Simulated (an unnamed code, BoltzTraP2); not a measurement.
## Band extrema and thermoelectric coefficients of GaP

How do electrons and holes move in GaP? Find the band edges, their curvature and the transport coefficients against doping.

Program: the unnamed code. Level of theory: DFT LDA, scalar-relativistic, plane waves, PAW. Results are calculated unless marked as measured.

## (1) Set-up

The structure is cubic, space group F-43m (No. 216). Conventional cell: a = 5.451 Å, b = 5.451 Å, c = 5.451 Å, α = 90.00°, β = 90.00°, γ = 90.00°. Ga has 4 P at 2.36 Å nearest. P has 4 Ga at 2.36 Å nearest. Farther neighbours are not listed.

## (2) A first look on a coarse mesh

A coarse mesh with broad smearing shows cheaply whether there is a gap and how far the cell is from rest. The later settings follow from it.

Input file input.yaml:

```yaml
crystal:
  lattice:
    - [0.0, 2.72525, 2.72525]
    - [2.72525, 0.0, 2.72525]
    - [2.72525, 2.72525, 0.0]
  atoms:
    - { symbol: Ga, position: [0.0, 0.0, 0.0] }
    - { symbol: P, position: [0.75, 0.75, 0.75] }
kpoints:
  mp_grid: { grid: [6, 6, 6] }
hamiltonian:
  xc: lda
scf:
  occupations: { method: gaussian, width: 0.05 }
output:
  forces: true
  stress: true
  eigenvalues: true
```

The run is started by

```console
> dft run input.yaml --threads 4 --pin off --max-ram 9216MiB --backend cpu --events-out ev --progress --plain --runs-dir out
```

Numbers of over 12 decimals in the logs are rounded to 6 here.

Log:

```text
Engine: dft, aarch64-unknown-linux-gnu
Pseudopotentials: kind: paw
Pseudopotential: Ga, paw, valence charge 13, recommended cutoff 420 eV (normal), Ga.paw
Pseudopotential: P, paw, valence charge 5, recommended cutoff 420 eV (normal), P.paw
Functional definition: SPW92
  exchange = slater_x
  correlation = pw_c
Crystal: 2 atoms, lattice volume = 40.481 Å³
Basis set: ecut = 420 eV, 749 PW (Γ)
Bands: 13, of which v1, the nominal top of the filled ones, is band 9 counted from 1 (8 counted from 0)
Symmetry: 24 space group operations
Space group: F-43m (ITA 216), of the structure as read, at distance tolerance 3.4e-5 Å
k-points: 16 of 216 (time reversal used)
Non-local potential: Ga, projectors of the file, l = 0: 2, l = 1: 2, l = 2: 3, l = 3: 1
Non-local potential: P, projectors of the file, l = 0: 2, l = 1: 2, l = 2: 2
PAW form: soft (Blöchl's): semilocal exchange-correlation on the pseudo side does not see the compensation charge
PAW frozen core: Ga, regenerated for the run's functional, and the local potential with it (the file was generated under x = pbe(κ = 0.804, μ = 0.219515), c = pbe(β = 0.066725))
PAW frozen core: P, regenerated for the run's functional, and the local potential with it (the file was generated under x = pbe(κ = 0.804, μ = 0.219515), c = pbe(β = 0.066725))
PAW one-centre angular grid: Ga, 590 points (default); XC on 64 Gauss nodes
PAW one-centre angular grid: P, 110 points (default); XC on 64 Gauss nodes
Initial density: superposition of atomic densities (neutral atoms: chi_scale 0, normalization atom), corrected by the library's trained network
Initial wavefunctions: pseudopotential atomic-orbital guess
Functional: x = slater, c = lda
SCF iter   1: F=—  HF=-4433.744253 eV  |F-HF|=—  |Δ(HF+E_count)|=         —  Δρ=6.00e-3  dr2=1.48e-2  ethr=1.77e-3  ⟨swp⟩=6.2  Hψ=1370  notcnv=0
preconditioner: auto → none  [insulator: Δε(μ)=1.435 eV  Ē_g=15.498 eV  σ=0.050 eV  W_gap=1.00  n_scr=14 (ndim 8)  ℏωp=24.8 eV  f_vac=0.011  D(μ)=0.00/eV (n_scr^D=0)  ε∞_Penn≈3.6]
SCF iter   2: F=—  HF=-4433.739061 eV  |F-HF|=—  |Δ(HF+E_count)|=   5.19e-3  Δρ=2.96e-3  dr2=1.56e-3  ethr=8.21e-5  ⟨swp⟩=2.1  Hψ=435  notcnv=0
SCF iter   3: F=—  HF=-4433.738650 eV  |F-HF|=—  |Δ(HF+E_count)|=   4.11e-4  Δρ=9.41e-4  dr2=2.75e-4  ethr=8.64e-6  ⟨swp⟩=2.0  Hψ=370  notcnv=0
SCF iter   4: F=—  HF=-4433.738548 eV  |F-HF|=—  |Δ(HF+E_count)|=   1.02e-4  Δρ=3.46e-4  dr2=2.22e-5  ethr=1.53e-6  ⟨swp⟩=2.0  Hψ=350  notcnv=0
SCF iter   5: F=—  HF=-4433.738545 eV  |F-HF|=—  |Δ(HF+E_count)|=   2.47e-6  Δρ=1.84e-5  dr2=9.73e-8  ethr=1.23e-7  ⟨swp⟩=2.9  Hψ=357  notcnv=0
SCF iter   6: F=-4433.738545 eV  HF=-4433.738545 eV  |F-HF|=4.42e-9  |Δ(HF+E_count)|=   9.76e-9  Δρ=3.70e-6  dr2=6.72e-9  ethr=5.41e-10  ⟨swp⟩=3.8  Hψ=1088  notcnv=0
SCF 1 converged in 6 iterations: F = -4433.738545 eV  dr2 = 6.72e-9
  greatest PAW one-centre occupation: 0.994 electrons in one spin orbital (limit 2), on the Ga atom at site 0 (counted from 0), in its partial waves of l = 2
SCF converged after 6 iterations
Free energy (F): -4433.738545 eV
Harris-Foulkes:  -4433.738545 eV  (|F-HF|=4.42e-9)
Internal energy: -4433.738545 eV  (E = F + TS)
E sigma→0 (E₀):  -4433.738545 eV
Fermi energy:    7.593573 eV
--- Per-component energies (eV) ---
  E_band       = -64.404363
  E_kinetic    = 186.696893
  E_local      = -2206.027485  (includes V_loc(G=0)·N_el)
  E_nonlocal   = 462.041106
  E_hartree    = 1017.480573
  E_xc         = -130.094122
  E_vxc        = -119.631437  (∫ρ·V_xc dr)
  E_paw        = -2453.036281  (= ΣΔE_a)
  E_vpaw       = -422.446270  (= ΣTr[D̂ρ^β])
  E_aug_tail   = -0.000117  (compensation charges beyond the density's cutoff)
  E_ewald      = -1312.644944
  E_core_change = 1.845831  (= ΣΔE_core)
  E_smearing   = -0.000000  (= −TS)
  E_closure    = -0.000000  (closes the sum)
  Σ components = -4433.738545   (vs F -4433.738545, Δ=0.00e0)
--- Forces (eV/Å), atoms counted from 1 ---
  atom   1  Ga    -0.00000000     0.00000000     0.00000000
  atom   2  P      0.00000000     0.00000000     0.00000000
  max |Σ_I F_I| component: 4.63e-17 eV/Å
--- Stress (GPa, compression-positive) ---
       -2.730407      -0.000000       0.000000
       -0.000000      -2.730407       0.000000
        0.000000       0.000000      -2.730407
  P = ⅓ Tr σ = -2.7304 GPa (-27.304 kbar)
--- Band table (eV; the first three rows and the last of 16) ---
  k-point 0: bands = [... 5 lower, -5.6732, 6.8480, 6.8480, 6.8480, 8.4543, 10.6292, 10.6292, 10.6292]
  k-point 1: bands = [... 5 lower, -5.3172, 4.4042, 6.4703, 6.4703, 9.0909, 11.1818, 11.1818, 11.7258]
  k-point 2: bands = [... 5 lower, -4.3650, 1.5694, 5.9296, 5.9296, 8.5719, 11.5617, 11.5617, 14.2503]
  k-point 15: bands = [... 5 lower, -2.6005, 0.1418, 3.4274, 3.5340, 10.1911, 10.3705, 14.2598, 14.2846]
```

It took 0.39 s on 4 threads of Arm Neoverse V2, shared host; peak memory 0.28 GiB.

This step gave:

```yaml
free_energy: -4433.7385 eV
pressure: -2.730 GPa
energy_per_atom: -2216.8693 eV
volume_per_atom: 20.24 Å³
vbm_k: 0, 0, 0
cbm_k: 0, -0.5, -0.5
gap_on_the_ground_state_mesh: 1.491 eV
direct_gap_on_the_ground_state_mesh: 1.606 eV
```

The cell starts stretched (-2.7 GPa), and the mesh shows a gap of 1.49 eV.

## (3) The cell as tabulated

The cell keeps its given size, so that the results do not carry the functional's error in volume. Symmetry or small forces leave the ions in place.

input.yaml, the sections that differ from step 2:

```yaml
kpoints:
  mp_grid: { grid: [8, 8, 8] }
scf:
  occupations: { method: gaussian, width: 0.02 }
output:
  forces: true
  stress: true
  eigenvalues: true
  populations: true
# crystal, hamiltonian: as in step 2
```

Log:

```text
[...]
Crystal: 2 atoms, lattice volume = 40.481 Å³
Basis set: ecut = 420 eV, 749 PW (Γ)
Bands: 13, of which v1, the nominal top of the filled ones, is band 9 counted from 1 (8 counted from 0)
Symmetry: 24 space group operations
[...]
k-points: 29 of 512 (time reversal used)
[...]
SCF iter   1: F=—  HF=-4433.760307 eV  |F-HF|=—  |Δ(HF+E_count)|=         —  Δρ=6.34e-3  dr2=1.69e-2  ethr=1.77e-3  ⟨swp⟩=6.5  Hψ=2583  notcnv=0
[...]
SCF iter   6: F=-4433.754006 eV  HF=-4433.754006 eV  |F-HF|=6.78e-9  |Δ(HF+E_count)|=   1.40e-8  Δρ=4.08e-6  dr2=8.65e-9  ethr=5.56e-10  ⟨swp⟩=6.8  Hψ=1874  notcnv=0
SCF 1 converged in 6 iterations: F = -4433.754006 eV  dr2 = 8.65e-9
[...]
SCF converged after 6 iterations
Free energy (F): -4433.754006 eV
[...]
Internal energy: -4433.754006 eV  (E = F + TS)
E sigma→0 (E₀):  -4433.754006 eV
Fermi energy:    7.586280 eV
[...]
--- Stress (GPa, compression-positive) ---
       -2.749155      -0.000000      -0.000000
        0.000000      -2.749155       0.000000
       -0.000000       0.000000      -2.749155
  P = ⅓ Tr σ = -2.7492 GPa (-27.492 kbar)
--- Band table (eV; the first three rows and the last of 29) ---
  k-point 0: bands = [... 5 lower, -5.6784, 6.8411, 6.8411, 6.8411, 8.4498, 10.6273, 10.6273, 10.6273]
  k-point 1: bands = [... 5 lower, -5.4762, 5.1631, 6.6069, 6.6069, 9.1204, 10.9795, 10.9795, 11.1779]
  k-point 2: bands = [... 5 lower, -4.9014, 2.9037, 6.1692, 6.1692, 8.8286, 11.4879, 11.4879, 13.0179]
  k-point 28: bands = [... 5 lower, -2.5836, 0.1961, 3.2200, 3.3672, 11.4297, 11.6027, 12.7992, 12.8416]
--- Löwdin populations: 2 sites ---
  site symbol       q [e]
     0     Ga     12.9939
     1      P      4.9563
  spilling = 0.002765 (of n_electrons = 18.000000)
```

Elapsed: 0.64 s, on 4 threads; peak memory 0.31 GiB.

Numbers from this step:

```yaml
free_energy: -4433.7540 eV
pressure: -2.749 GPa
energy_per_atom: -2216.8770 eV
cbm_k: 0, 0.375, 0.375
direct_gap_on_the_ground_state_mesh: 1.609 eV
```

At this level the gap is 1.49 eV on the k-mesh of the self-consistent run, which can miss the band edges.

## (4) Band mesh and path

A mesh of 20×20×20 points at fixed density shows where the extrema lie and feeds the interpolation.

input.yaml, the sections that differ from step 3:

```yaml
kpoints:
  mp_grid: { grid: [8, 8, 8] }
  band_path:
    path:
      - [[0.0, 0.0, 0.0], [-0.5, -0.5, 0.0], [-0.375, -0.375, 0.25]]
      - [[-0.375, 0.0, 0.375], [0.0, 0.0, 0.0], [0.0, 0.0, 0.5], [-0.5, -0.25, 0.25], [-0.5, -0.5, 0.0]]
    npoints: 8
scf:
  occupations: { method: gaussian, width: 0.01 }
  n_extra_bands: 8
output:
  eigenvalues: true
  boltztrap: { nscf_kmesh: [20, 20, 20] }
checkpoint:
  read: start.run
  write: ck
  compress: false
  write_wavefunctions: false
  write_every: 100000
# crystal, hamiltonian: as in step 3
```

Log:

```text
[...]
Crystal: 2 atoms, lattice volume = 40.481 Å³
Basis set: ecut = 420 eV, 749 PW (Γ)
Bands: 17, of which v1, the nominal top of the filled ones, is band 9 counted from 1 (8 counted from 0)
Symmetry: 24 space group operations
[...]
k-points: 29 of 512 (time reversal used)
[...]
Stability of the state it starts from, as read at its close in the unpolarized treatment: not read negative (Ritz values of 1 − χ₀K, real part plus size of imaginary part, from 1.0 to 1.8, by its mixing steps under the symmetry group of the SCF that read it)
[...]
iter 1 solved again at ethr=2.68e-6 eV; its pass at ethr=3.10e-3 eV (dr2=4.82e-4 eV) is discarded
SCF iter   1: F=—  HF=-4433.754011 eV  |F-HF|=—  |Δ(HF+E_count)|=         —  Δρ=3.97e-6  dr2=7.84e-9  ethr=2.68e-6  ⟨swp⟩=3.1  Hψ=4614  notcnv=0
eigensolver tolerance schedule: the retry pair's looser diagonalisation over-reported the residual by 61399.27 of it (diagonalisation noise at an unbounded share of the residual, at the tolerance the schedule requests for it); recorded, not acted on — ethr = c·dr2/N_el stays at c = 1.0e-1
[...]
SCF iter   2: F=—  HF=-4433.754006 eV  |F-HF|=—  |Δ(HF+E_count)|=   4.41e-6  Δρ=1.60e-6  dr2=6.46e-10  ethr=4.36e-11  ⟨swp⟩=5.3  Hψ=1749  notcnv=0
SCF iter   3: F=-4433.754006 eV  HF=-4433.754006 eV  |F-HF|=5.00e-11  |Δ(HF+E_count)|=  1.68e-10  Δρ=8.42e-7  dr2=1.50e-10  ethr=3.59e-12  ⟨swp⟩=1.1  Hψ=1348  notcnv=0
SCF 1 converged in 3 iterations: F = -4433.754006 eV  dr2 = 1.50e-10
[...]
NSCF: frozen V_eff on 50 k-points
[...]
SCF converged after 3 iterations
Free energy (F): -4433.754006 eV
[...]
Internal energy: -4433.754006 eV  (E = F + TS)
E sigma→0 (E₀):  -4433.754006 eV
Fermi energy:    7.586360 eV
[...]
--- Band table (eV; the first three rows and the last of 29) ---
  k-point 0: bands = [... 5 lower, -5.6783, 6.8411, 6.8411, 6.8411, 8.4498, 10.6273, 10.6273, 10.6273, ... 4 higher]
  k-point 1: bands = [... 5 lower, -5.4762, 5.1631, 6.6069, 6.6069, 9.1204, 10.9795, 10.9795, 11.1779, ... 4 higher]
  k-point 2: bands = [... 5 lower, -4.9014, 2.9037, 6.1692, 6.1692, 8.8286, 11.4878, 11.4878, 13.0179, ... 4 higher]
  k-point 28: bands = [... 5 lower, -2.5836, 0.1961, 3.2200, 3.3672, 11.4297, 11.6027, 12.7992, 12.8415, ... 4 higher]
```

Elapsed: 3.1 s, on 4 threads; peak memory 0.34 GiB.

Electronic bands along the path, in eV, zero at the Fermi level of the run; v1 is the highest filled band, c1 the lowest empty one:

```tsv
point	v3	v2	v1	c1	c2	c3	c4
Γ	-0.74	-0.74	-0.74	0.86	3.04	3.04	3.04
halfway	-4.48	-2.45	-2.45	1.29	2.83	5.90	5.90
X	-7.59	-3.45	-3.45	0.75	0.93	9.68	9.68
halfway	-7.54	-4.03	-3.34	0.95	1.87	8.61	8.80
U	-7.38	-4.74	-3.02	1.29	3.94	7.36	7.39
jump to K	-7.38	-4.74	-3.02	1.29	3.94	7.36	7.39
halfway	-5.05	-3.24	-1.42	2.41	4.10	4.16	4.97
Γ	-0.74	-0.74	-0.74	0.86	3.04	3.04	3.04
halfway	-4.68	-1.42	-1.42	1.24	3.90	3.90	5.43
L	-7.46	-1.88	-1.88	0.75	3.88	3.88	7.30
halfway	-7.25	-3.99	-2.71	2.59	3.42	5.61	7.03
W	-7.39	-4.37	-4.22	3.84	4.02	5.21	5.25
halfway	-7.50	-3.95	-3.88	1.88	2.07	7.61	7.71
X	-7.59	-3.45	-3.45	0.75	0.93	9.68	9.68
```

The electronic bands as a text plot (rows in eV, shown from -7.6 to 3.0 only):

```
    2.8 |++  +++                      ++               +    +
    2.4 |  ++   ++      +     +++++                   +
    1.9 |  +++         +    ++     ++                +       +
    1.5 | +   ++  +       ++         +   +++        +         +
    1.0 |+      ++ +++++++            +++   ++++  ++           ++
    0.6 |         ++++                          ++
    0.2 |
   -0.3 |
   -0.7 |**                        ******
   -1.2 | *                      **  *  ****
   -1.6 |  **                 ***  ***      ****
   -2.1 |    *              **                  *****
   -2.5 |  ** **           *     **      **          **
   -2.9 |       **       **        **               *  *
   -3.4 |    *    *******       *          *         *  *      **
   -3.8 |             **      ** **                   *  *   ***
   -4.3 |     **        *                              *  ***
   -4.7 |                *****              *           **
   -5.2 |                       *
   -5.6 |       **                           **
   -6.0 |                     **
   -6.5 |         *         **                 *
   -6.9 |                  *
   -7.4 |          ********                     *****************
         Γ           X  U|K            Γ         L        W     X
```

On this path the gap is indirect, 1.44 eV, with the valence top at Γ and the conduction bottom between Γ and X. The least direct gap is 1.61 eV.

## (5) Locating the extrema

An extremum need not lie on a mesh point. Small steps around each candidate give slope and curvature, and a Newton step moves towards the true extremum.

input.yaml, the sections that differ from step 4:

```yaml
kpoints:
  mp_grid: { grid: [8, 8, 8] }
output:
  eigenvalues: true
  eigenstates:
    kpoints:
      - [0.0, 0.45, 0.45]
      - [0.0, 0.471650635, 0.471650635]
      - [0.021650635, 0.45, 0.471650635]
      - [0.021650635, 0.471650635, 0.45]
      - [0.015309311, 0.465309311, 0.480618622]
      - [-0.015309311, 0.465309311, 0.45]
      - [0.015309311, 0.480618622, 0.465309311]
      - [-0.015309311, 0.45, 0.465309311]
      - [0.030618622, 0.465309311, 0.465309311]
      - [0.0, 0.434690689, 0.465309311]
      - [0.0, 0.428349365, 0.428349365]
      - [-0.021650635, 0.45, 0.428349365]
      - [-0.021650635, 0.428349365, 0.45]
      - [-0.015309311, 0.434690689, 0.419381378]
      - [0.015309311, 0.434690689, 0.45]
      - [-0.015309311, 0.419381378, 0.434690689]
      - [0.015309311, 0.45, 0.434690689]
      - [-0.030618622, 0.434690689, 0.434690689]
      - [0.0, 0.465309311, 0.434690689]
# crystal, hamiltonian, scf, checkpoint: as in step 4
```

Log:

```text
[...]
Crystal: 2 atoms, lattice volume = 40.481 Å³
Basis set: ecut = 420 eV, 749 PW (Γ)
Bands: 17, of which v1, the nominal top of the filled ones, is band 9 counted from 1 (8 counted from 0)
Symmetry: 24 space group operations
[...]
k-points: 29 of 512 (time reversal used)
[...]
SCF iter   3: F=-4433.754006 eV  HF=-4433.754006 eV  |F-HF|=5.00e-11  |Δ(HF+E_count)|=  1.68e-10  Δρ=8.42e-7  dr2=1.50e-10  ethr=3.59e-12  ⟨swp⟩=1.1  Hψ=1348  notcnv=0
SCF 1 converged in 3 iterations: F = -4433.754006 eV  dr2 = 1.50e-10
[...]
SCF converged after 3 iterations
Free energy (F): -4433.754006 eV
[...]
Internal energy: -4433.754006 eV  (E = F + TS)
E sigma→0 (E₀):  -4433.754006 eV
Fermi energy:    7.586360 eV
[...]
--- Band table (eV; the first three rows and the last of 29) ---
  k-point 0: bands = [... 5 lower, -5.6783, 6.8411, 6.8411, 6.8411, 8.4498, 10.6273, 10.6273, 10.6273, ... 4 higher]
  k-point 1: bands = [... 5 lower, -5.4762, 5.1631, 6.6069, 6.6069, 9.1204, 10.9795, 10.9795, 11.1779, ... 4 higher]
  k-point 2: bands = [... 5 lower, -4.9014, 2.9037, 6.1692, 6.1692, 8.8286, 11.4878, 11.4878, 13.0179, ... 4 higher]
  k-point 28: bands = [... 5 lower, -2.5836, 0.1961, 3.2200, 3.3672, 11.4297, 11.6027, 12.7992, 12.8415, ... 4 higher]
```

Elapsed: 0.8 s, on 4 threads; peak memory 0.3 GiB; 2.5 s of CPU time.

## (6) Locating the extrema

input.yaml, the sections that differ from step 5:

```yaml
output:
  eigenvalues: true
  eigenstates:
    kpoints:
      - [0.0, 0.425841517, 0.425841517]
      - [0.0, 0.433058395, 0.433058395]
      - [0.007216878, 0.425841517, 0.433058395]
      - [0.007216878, 0.433058395, 0.425841517]
      - [0.005103104, 0.430944621, 0.436047724]
      - [-0.005103104, 0.430944621, 0.425841517]
      - [0.005103104, 0.436047724, 0.430944621]
      - [-0.005103104, 0.425841517, 0.430944621]
      - [0.010206207, 0.430944621, 0.430944621]
      - [0.0, 0.420738413, 0.430944621]
      - [0.0, 0.418624639, 0.418624639]
      - [-0.007216878, 0.425841517, 0.418624639]
      - [-0.007216878, 0.418624639, 0.425841517]
      - [-0.005103104, 0.420738413, 0.41563531]
      - [0.005103104, 0.420738413, 0.425841517]
      - [-0.005103104, 0.41563531, 0.420738413]
      - [0.005103104, 0.425841517, 0.420738413]
      - [-0.010206207, 0.420738413, 0.420738413]
      - [0.0, 0.430944621, 0.420738413]
# crystal, kpoints, hamiltonian, scf, checkpoint: as in step 5
```

Log:

```text
[...]
Crystal: 2 atoms, lattice volume = 40.481 Å³
Basis set: ecut = 420 eV, 749 PW (Γ)
Bands: 17, of which v1, the nominal top of the filled ones, is band 9 counted from 1 (8 counted from 0)
Symmetry: 24 space group operations
[...]
k-points: 29 of 512 (time reversal used)
[...]
--- Band table (eV; the first three rows and the last of 29) ---
  k-point 0: bands = [... 5 lower, -5.6783, 6.8411, 6.8411, 6.8411, 8.4498, 10.6273, 10.6273, 10.6273, ... 4 higher]
  k-point 1: bands = [... 5 lower, -5.4762, 5.1631, 6.6069, 6.6069, 9.1204, 10.9795, 10.9795, 11.1779, ... 4 higher]
  k-point 2: bands = [... 5 lower, -4.9014, 2.9037, 6.1692, 6.1692, 8.8286, 11.4878, 11.4878, 13.0179, ... 4 higher]
  k-point 28: bands = [... 5 lower, -2.5836, 0.1961, 3.2200, 3.3672, 11.4297, 11.6027, 12.7992, 12.8415, ... 4 higher]
[key lines of the parts left out:]
SCF converged after 3 iterations
Free energy (F): -4433.754006 eV
Fermi energy:    7.586360 eV
```

Wall time 0.8 s (4 threads); peak memory 0.3 GiB.

(Part 1 of 2 ends here.)

[Launcher and loader lines and one remark on files are left out of these logs.]

[Logs are printed without paths, hosts, clocks, repeated set-up lines and the standing remarks that a program may print on its own settings, such as how far it seeks lower states.]

[Hosts, paths, dates, database ids (printed as entryN), source tags and the programs' standing remarks are cut or masked in the printed files.]
